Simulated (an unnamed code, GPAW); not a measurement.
# Cost against accuracy in the optics of NiSeS (model structure)

Settings are changed, step by step, from a base run on NiSeS (model structure). The cell was made here by substitution or stacking, whether or not such a phase is known. The cell is first relaxed with the unnamed code.

Calculated with GPAW 26.7.0; DFT, RPBE, plane-wave PAW (GPAW data sets), scalar-relativistic, RPA, optical limit.

## 1. Starting point

The cell holds 3 atoms: 1 Se, 1 Ni and 1 S. Cell: a = 3.572 Å, b = 3.572 Å, c = 28.733 Å, α = 90.0°, β = 90.0°, γ = 120.0°. All Pt replaced by Ni in a single layer of PtSeS. Vacuum lies along c. The height across the vacuum is the one that the program set for its solve, not the one typed.

## 2. Relaxation

The structure was built or cut out here, so it is relaxed before any spectrum is computed.

This step: DFT, RPBE, plane-wave PAW, default files, scalar-relativistic, relaxation (unnamed code).

File input.yaml:

```yaml
crystal:
  lattice:
    - [3.5723149194, 0.0, 0.0]
    - [-1.7861574597, 3.0937154705, 0.0]
    - [0.0, 0.0, 18.54275283]
  atoms:
    - { symbol: Se, position: [0.0, 0.0, 0.56651336] }
    - { symbol: Ni, position: [0.3333333333, 0.6666666667, 0.49656398], spin: 1.0 }
    - { symbol: S, position: [0.6666666667, 0.3333333333, 0.43348664] }
  periodic: [true, true, false]
magnetization:
  spin_polarized: true
kpoints:
  mp_grid: { grid: [7, 7, 1] }
scf:
  occupations: { method: fermi_dirac, width: 0.05 }
hamiltonian:
  xc: rpbe
output:
  forces: true
  stress: true
relax:
  f_tol: 0.02
  max_steps: 50
  cell: {}
```

Run with:

```console
dft run input.yaml --threads 1 --pin off --max-ram 4096MiB --backend cpu --events-out ev --progress --plain --runs-dir out
```

Numbers of over 12 decimals in the logs are rounded to 6 here.

The log of the run:

```text
[...]
F+E_penalty+E_count = -12226.08504303 eV   max|allowed force component| = 4.151e-3 eV/Å   (the final SCF, on the basis selected at the relaxed cell)
  cell:  # Å, volume = 300.8824 Å³
    - [3.477281, 0, 0]
    - [-1.738641, 3.011414, 0]
    - [0, 0, 28.733363]
  atoms:
    - { symbol: Se, position: [0, 0, 0.364995] }
    - { symbol: Ni, position: [0.333333, 0.666667, 0.320126] }
    - { symbol: S, position: [0.666667, 0.333333, 0.280670] }
[key lines of the parts left out:]
SCF converged after 13 iterations
Magnetization: 0.0000 μB (20.0000 up, 20.0000 down)
Free energy (F): -12226.085043 eV
Fermi energy:    -5.188444 eV
P = ½ c Tr σ = -0.0055 N/m
```

Run time: 70 s. Hardware: 1 thread of Arm Neoverse V2, shared host; peak memory 0.55 GiB.

With the open boundary the program solves in a cell lengthened to 28.7 Å along the normal; volumes below are of that cell.

Step by step:

| step | energy less that of the first step (eV) | largest force component (eV/Å) | volume (Å³) |
| --- | --- | --- | --- |
| 1 | 0.0000 | 0.6359 | 317.55 |
| 2 | -0.0657 | 0.1911 | 309.86 |
| 3 | -0.0807 | 0.0562 | 300.51 |
| 4 | -0.0809 | 0.0042 | 300.88 |
| 5* | -0.0804 | 0.0042 | 300.88 |

Relaxation steps marked * repeat the geometry before them on a plane-wave basis chosen anew for their cell, so energy and pressure can jump there.

The run keeps the 6 symmetry operations that it works with, so distortions that break them were not tested.

| cell as run | before | after | change |
| --- | --- | --- | --- |
| a (Å) | 3.572 | 3.477 | -2.7 % |
| b (Å) | 3.572 | 3.477 | -2.7 % |

The atoms that moved most (Å, along periodic axes as changes of fractional coordinates times the final cell, across vacuum about the mean position):

| atom | dx | dy | dz | length |
| --- | --- | --- | --- | --- |
| S3 | 0.000 | 0.000 | 0.027 | 0.027 |
| Se1 | 0.000 | 0.000 | -0.017 | 0.017 |
| Ni2 | 0.000 | 0.000 | -0.009 | 0.009 |

Final coordinates:

```
Se Ni S
1.0
     3.47728    0.00000    0.00000
    -1.73864    3.01141    0.00000
     0.00000    0.00000   28.73336
Se Ni S
1 1 1
Cartesian
  0.0000 0.0000 10.4875
  0.0000 2.0076 9.1983
  1.7386 1.0038 8.0646
```

The relaxation ends with a largest force component of 0.0042 eV/Å. The starting moments have collapsed: the run ends non-magnetic.

## 3. Ground state

First the ground state: is it a metal or has it a gap?

This step: DFT, RPBE, plane-wave PAW (GPAW data sets), scalar-relativistic, ground state (GPAW 26.7.0).

The cell differs from the one that the last finished run ended in (c 28.733 → 18.543 Å).

File gs.py:

```python
from ase import Atoms
from ase.dft.bandgap import bandgap
from gpaw import GPAW, PW, FermiDirac

atoms = Atoms(['Se', 'Ni', 'S'],
              cell=[[3.477281190888, 0.000000000029, 0.000000000000],
                    [-1.738640595469, 3.011413847396, 0.000000000000],
                    [0.000000000000, 0.000000000000, 18.542752830000]],
              scaled_positions=[[1.000000000000, 1.000000000000, 0.565333921100],
                                [0.333333333333, 0.666666666667, 0.495807080500],
                                [0.666666666667, 0.333333333333, 0.434666078900]],
              pbc=[True, True, False])
atoms.set_initial_magnetic_moments([0.0, 1.0, 0.0])
atoms.calc = GPAW(mode=PW(450), xc='RPBE', kpts={'size': (7, 7, 1), 'gamma': True},
                  occupations=FermiDirac(0.05), maxiter=150, txt='gs.txt')
print('energy (eV)', atoms.get_potential_energy())
print('Fermi level (eV)', atoms.calc.get_fermi_level())
print('valence electrons', atoms.calc.get_number_of_electrons())
print('gap (eV)', bandgap(atoms.calc, output=None)[0])
print('direct gap (eV)', bandgap(atoms.calc, direct=True, output=None)[0])
print('moments', atoms.get_magnetic_moments().round(3).tolist())
atoms.calc.write('gs.gpw')
```

Run with:

```console
OMP_NUM_THREADS=1 python gs.py
```

The log of the run:

```text
__  _  _
 | _ |_)|_||  |
 |__||  | ||/\| - 26.7.0

Versions:
  Python: 3.12.14
  ASE:    3.29.0
  Numpy:  2.5.5
  Scipy:  1.18.1
  Libxc:  7.0.0

Input parameters:
  mode=PW(ecut=450.000000),
  kpts=MonkhorstPack(size=(7, 7, 1), gamma=True),
  maxiter=150,
  occupations=Occupations(name='fermi-dirac', width=0.05, fixmagmom=False),
  xc=XC(name='RPBE')

Diagonalizing LCAO Hamiltonian
Converting LCAO to pw mode

[...]
|         19 |         3.717 |     0.000 |         3.717 |     0.000 |

Gap: 0.508 eV
Transition (v -> c):
  (s=0, k=0, n=13, [0.00, 0.00, 0.00]) -> (s=0, k=6, n=14, [0.43, 0.29, 0.00])
Direct/indirect transitions are different
Direct gap: 1.066 eV
Transition at: (s=0, k=2, n=13, [0.29, -0.14, 0.00])
vacuum-level: 3.249  # V

--- standard output ---
energy (eV) -14.415212
Fermi level (eV) -1.932164
valence electrons 28.0
gap (eV) 0.508198
direct gap (eV) 1.065976
moments [-0.0, 0.0, 0.0]
[key lines of the parts left out:]
Converged in 19 steps
Free energy:     -14.415514
dipole moment: (-6.115631, -11.229037, 0.058103)  # |e|*Ang
```

Numbers from this step:

- energy: -14.42 eV
- Fermi energy: -1.932 eV
- gap on the k-mesh: 0.5082 eV
- direct gap on the mesh: 1.066 eV
- electrons: 28

There is a gap, 0.51 eV on this mesh (points off the mesh can give less), so no carriers' term is needed.

## 4. Bands for the response

The response needs many more empty bands than the density does.

This step: DFT, RPBE, plane-wave PAW (GPAW data sets), scalar-relativistic, bands at fixed density (GPAW 26.7.0).

File nscf.py:

```python
from ase.dft.bandgap import bandgap
from gpaw import GPAW, FermiDirac

calc = GPAW('gs.gpw').fixed_density(kpts={'size': (24, 24, 1), 'gamma': True}, nbands=55, convergence={'bands': 49},
                                    occupations=FermiDirac(0.001), txt='nscf.txt')
print('gap (eV)', bandgap(calc, output=None)[0])
print('direct gap (eV)', bandgap(calc, direct=True, output=None)[0])
print('top band over the Fermi level (eV)', min(calc.get_eigenvalues(kpt=k)[48] for k in range(len(calc.get_ibz_k_points()))) - calc.get_fermi_level())
calc.write('full.gpw', mode='all')
```

Run with:

```console
OMP_NUM_THREADS=1 python nscf.py
```

The log of the run:

```text
Diagonalizing LCAO Hamiltonian
Converting LCAO to pw mode
convergence criteria:
- Maximum integral of absolute [eigenst]ate change: 4e-08 eV^2 / valence electron
maximum number of iterations: 150

SCF iterations
|iter     |      energy | eigst |  dens |  magmom |
|iter:   1||             | +3.48 |       |  +0.0000|
|iter:   2||             | +2.27 |       |  +0.0000|
|iter:   3||             | +1.58 |       |  +0.0000|
[...]
|iter:  15||             | -6.89 |       |  +0.0000|
|iter:  16||             | -7.30 |       |  +0.0000|
|iter:  17||             | -7.75c|       |  +0.0000|
SCF steps: 17
  __  _  _
 | _ |_)|_||  |
 |__||  | ||/\| - 26.7.0

Versions:
  Python: 3.12.14
  ASE:    3.29.0
  Numpy:  2.5.5
  Scipy:  1.18.1
  Libxc:  7.0.0

Input parameters:
  mode=PW(ecut=450.000000),
  convergence={'bands': 49},
  gpts=array([18, 18, 96]),
  kpts=MonkhorstPack(size=(24, 24, 1), gamma=True),
  maxiter=150,
  nbands=55,
  occupations=Occupations(name='fermi-dirac', width=0.001, fixmagmom=False),
  parallel={},
  xc=XC(name='RPBE')

--- standard output ---
gap (eV) 0.452211
direct gap (eV) 0.732853
top band over the Fermi level (eV) 18.248869
```

Read-outs, printed or worked out from the files:

* gap on the k-mesh: 0.4522 eV
* direct gap on the mesh: 0.7329 eV

## 5. Dielectric function, RPA

Transitions between filled and empty bands, summed over the zone, give the optical response, so mesh, band count and broadening shape it.

The induced potential is part of this response.

This step: DFT, RPBE, plane-wave PAW (GPAW data sets), scalar-relativistic, RPA, optical limit (GPAW 26.7.0).

File df.py:

```python
from gpaw.response.df import DielectricFunction

df = DielectricFunction('full.gpw', frequencies={'type': 'nonlinear', 'domega0': 0.03, 'omega2': 8},
                        ecut=50,
                        eta=0.15,
                        nbands=49,
                        truncation='2D',
                        txt='df.txt')
for direction in ['x', 'z']:
    df.get_polarizability(xc='RPA', direction=direction, filename=f'df_{direction}.csv')
```

Run with:

```console
OMP_NUM_THREADS=1 python df.py
```

The log of the run:

```text
Using integrator: PointIntegrator
NonLinearFrequencyDescriptor(from 0.000 to 86.247 eV, 527 points)
Nonperiodic BCs:  [False False  True]
Using integrator: PointIntegrator
NonLinearFrequencyDescriptor(from 0.000 to 86.247 eV, 527 points)
Nonperiodic BCs:  [False False  True]

Calculating chi0 body with:
    Ground state adapter containing:
    Number of spins: 2
    Number of kpoints: 576
    Number of irreducible kpoints: 61
    Number of completely occupied states: 14
    Number of partially occupied states: 14

    Linear response parametrization:
    q_c: [0.0, 0.0, 0.0]
[...]
Calculating chi0 optical extensions with:
    Ground state adapter containing:
    Number of spins: 2
    Number of kpoints: 576
    Number of irreducible kpoints: 61
    Number of completely occupied states: 14
    Number of partially occupied states: 14

    Linear response parametrization:
    Number of frequency points: 527
    Planewave cutoff: 50.0
    Number of bands: 49
    Number of planewaves: 129
    Broadening (eta): 0.15
Integrating chi0 head and wings.

Symmetries of q_c:
    Direct symmetries (Uq -> q): 6
    Indirect symmetries (TUq -> q): 6
In total 12 allowed symmetries.

61 groups of equivalent kpoints. 89.409722% reduction.

Integral kind: spectral function wings
```

Read-outs, printed or worked out from the files:

- static polarisability along x: 13.30 Å
- strongest absorbance peak: 1.264 eV
- peak absorbance: 10.59 %

Values under the direct gap are tails of Lorentzian lines. Table of absorbance of the free sheet, E ∥ x by photon energy; read off at these points:

| photon energy (eV) | absorbance of the free sheet, E ∥ x (%) |
| --- | --- |
| 0.00 | 0 |
| 0.50 | 0.793 |
| 1.00 | 8.63 |
| 1.28 | 10.6 |
| 1.50 | 9.55 |
| 2.00 | 7.89 |
| 2.50 | 7.57 |
| 3.00 | 8.32 |
| 3.10 | 8.54 |
| 3.50 | 7.28 |
| 4.00 | 4.99 |
| 4.50 | 4.09 |
| 5.00 | 5.16 |
| 5.12 | 5.26 |
| 5.50 | 4.56 |
| 6.00 | 3.73 |
| 6.50 | 4.85 |
| 7.00 | 7.32 |
| 7.50 | 9.49 |
| 8.00 | 8.62 |
| 8.50 | 6.64 |
| 9.00 | 7.10 |
| 9.50 | 6.91 |
| 10.00 | 7.35 |
| 10.50 | 8.41 |
| 11.00 | 8.45 |
| 11.50 | 9.00 |
| 12.00 | 8.60 |
| 12.50 | 6.81 |
| 13.00 | 5.43 |
| 13.50 | 4.86 |
| 14.00 | 4.80 |
| 14.50 | 5.16 |
| 15.00 | 4.94 |
| 15.50 | 4.81 |
| 16.00 | 4.80 |
| 16.50 | 4.95 |
| 17.00 | 4.42 |
| 17.50 | 3.96 |
| 18.00 | 3.51 |

## 6. Broadening, 0.3 eV

Only the lines' width or shape changes, not the transitions.

File df.py:

```python
from gpaw.response.df import DielectricFunction

df = DielectricFunction('full.gpw', frequencies={'type': 'nonlinear', 'domega0': 0.03, 'omega2': 8},
                        ecut=50,
                        eta=0.3,
                        nbands=49,
                        truncation='2D',
                        txt='df.txt')
for direction in ['x']:
    df.get_polarizability(xc='RPA', direction=direction, filename=f'df_{direction}.csv')
```

Run with:

```console
OMP_NUM_THREADS=1 python df.py
```

The log of the run:

```text
Using integrator: PointIntegrator
NonLinearFrequencyDescriptor(from 0.000 to 86.247 eV, 527 points)
Nonperiodic BCs:  [False False  True]
Using integrator: PointIntegrator
NonLinearFrequencyDescriptor(from 0.000 to 86.247 eV, 527 points)
Nonperiodic BCs:  [False False  True]

Calculating chi0 body with:
    Ground state adapter containing:
    Number of spins: 2
    Number of kpoints: 576
    Number of irreducible kpoints: 61
    Number of completely occupied states: 14
    Number of partially occupied states: 14

    Linear response parametrization:
    q_c: [0.0, 0.0, 0.0]
[...]
Calculating chi0 optical extensions with:
    Ground state adapter containing:
    Number of spins: 2
    Number of kpoints: 576
    Number of irreducible kpoints: 61
    Number of completely occupied states: 14
    Number of partially occupied states: 14

    Linear response parametrization:
    Number of frequency points: 527
    Planewave cutoff: 50.0
    Number of bands: 49
    Number of planewaves: 129
    Broadening (eta): 0.3
Integrating chi0 head and wings.

Symmetries of q_c:
    Direct symmetries (Uq -> q): 6
    Indirect symmetries (TUq -> q): 6
In total 12 allowed symmetries.

61 groups of equivalent kpoints. 89.409722% reduction.

Integral kind: spectral function wings
```

Read-outs, printed or worked out from the files:

| Quantity | Value |
| --- | --- |
| static polarisability along x | 12.72 Å |
| strongest absorbance peak | 1.397 eV |
| peak absorbance | 8.878 % |

The runs together. The absorbance of the free sheet by photon energy; read off at these points:

| photon energy (eV) | base run (%) | broadening, 0.3 eV (%) |
| --- | --- | --- |
| 0.00 | 0 | 0 |
| 0.50 | 0.793 | 1.12 |
| 1.00 | 8.63 | 6.74 |
| 1.28 | 10.6 | 8.73 |
| 1.38 | 10.4 | 8.87 |
| 1.50 | 9.55 | 8.81 |
| 2.00 | 7.89 | 7.95 |
| 2.50 | 7.57 | 7.57 |
| 3.00 | 8.32 | 7.86 |
| 3.10 | 8.54 | 7.83 |
| 3.50 | 7.28 | 7.12 |
| 4.00 | 4.99 | 5.47 |
| 4.50 | 4.09 | 4.54 |
| 5.00 | 5.16 | 4.99 |
| 5.12 | 5.26 | 5.08 |
| 5.50 | 4.56 | 4.81 |
| 6.00 | 3.73 | 4.31 |
| 6.50 | 4.85 | 5.13 |
| 7.00 | 7.32 | 7.00 |
| 7.50 | 9.49 | 8.55 |
| 7.67 | 9.46 | 8.70 |
| 8.00 | 8.62 | 8.21 |
| 8.50 | 6.64 | 6.92 |
| 9.00 | 7.10 | 6.98 |
| 9.50 | 6.91 | 7.01 |
| 10.00 | 7.35 | 7.41 |
| 10.50 | 8.41 | 8.11 |
| 11.00 | 8.45 | 8.30 |
| 11.50 | 9.00 | 8.59 |
| 12.00 | 8.60 | 8.18 |
| 12.50 | 6.81 | 6.84 |
| 13.00 | 5.43 | 5.68 |
| 13.50 | 4.86 | 5.11 |
| 14.00 | 4.80 | 4.99 |
| 14.50 | 5.16 | 5.11 |
| 15.00 | 4.94 | 5.00 |
| 15.50 | 4.81 | 4.86 |
| 16.00 | 4.80 | 4.83 |
| 16.50 | 4.95 | 4.81 |
| 17.00 | 4.42 | 4.41 |
| 17.50 | 3.96 | 4.01 |
| 18.00 | 3.51 | 3.63 |

The static polarisability goes from 13.3 to 12.7 Å and the strongest peak goes from 1.26 to 1.40 eV.

## 7. Tetrahedron sum

Tetrahedron integration interpolates energies linearly between mesh points.

df.py, as its differences from that of step 6:

```diff
@@ -4,5 +4,6 @@
                         ecut=50,
-                        eta=0.3,
+                        eta=0.15,
                         nbands=49,
                         truncation='2D',
+                        integrationmode='tetrahedron integration',
                         txt='df.txt')
```

Run with:

```console
OMP_NUM_THREADS=1 python df.py
```

The log of the run:

```text
Using integrator: TetrahedronIntegrator
NonLinearFrequencyDescriptor(from 0.000 to 86.247 eV, 527 points)
Nonperiodic BCs:  [False False  True]
Using integrator: TetrahedronIntegrator
NonLinearFrequencyDescriptor(from 0.000 to 86.247 eV, 527 points)
Nonperiodic BCs:  [False False  True]

Calculating chi0 body with:
    Ground state adapter containing:
    Number of spins: 2
    Number of kpoints: 576
    Number of irreducible kpoints: 61
    Number of completely occupied states: 14
    Number of partially occupied states: 14

    Linear response parametrization:
[...]
61 groups of equivalent kpoints. 89.409722% reduction.

Calculating chi0 optical extensions with:
    Ground state adapter containing:
    Number of spins: 2
    Number of kpoints: 576
    Number of irreducible kpoints: 61
    Number of completely occupied states: 14
    Number of partially occupied states: 14

    Linear response parametrization:
    Number of frequency points: 527
    Planewave cutoff: 50.0
    Number of bands: 49
    Number of planewaves: 129
    Broadening (eta): 0.15
Integrating chi0 head and wings.

Symmetries of q_c:
    Direct symmetries (Uq -> q): 6
    Indirect symmetries (TUq -> q): 6
In total 12 allowed symmetries.

61 groups of equivalent kpoints. 89.409722% reduction.
```

Numbers from this step:

| Quantity | Value |
| --- | --- |
| static polarisability along x | 11.36 Å |
| strongest absorbance peak | 1.352 eV |
| peak absorbance | 10.16 % |

The tetrahedron sum gives smoother curves; where it departs from the point sum, at least one of the two isn't converged on this mesh.

[end of part 1 of 2]

[Machine, clock and banner lines and Python warnings are left out of the logs.]

[Logs are printed without paths, hosts, clocks, repeated set-up lines and the standing remarks that a program may print on its own settings, such as how far it seeks lower states.]

[Hosts, paths, dates, database ids (printed as entryN), source tags and the programs' standing remarks are cut or masked in the printed files.]
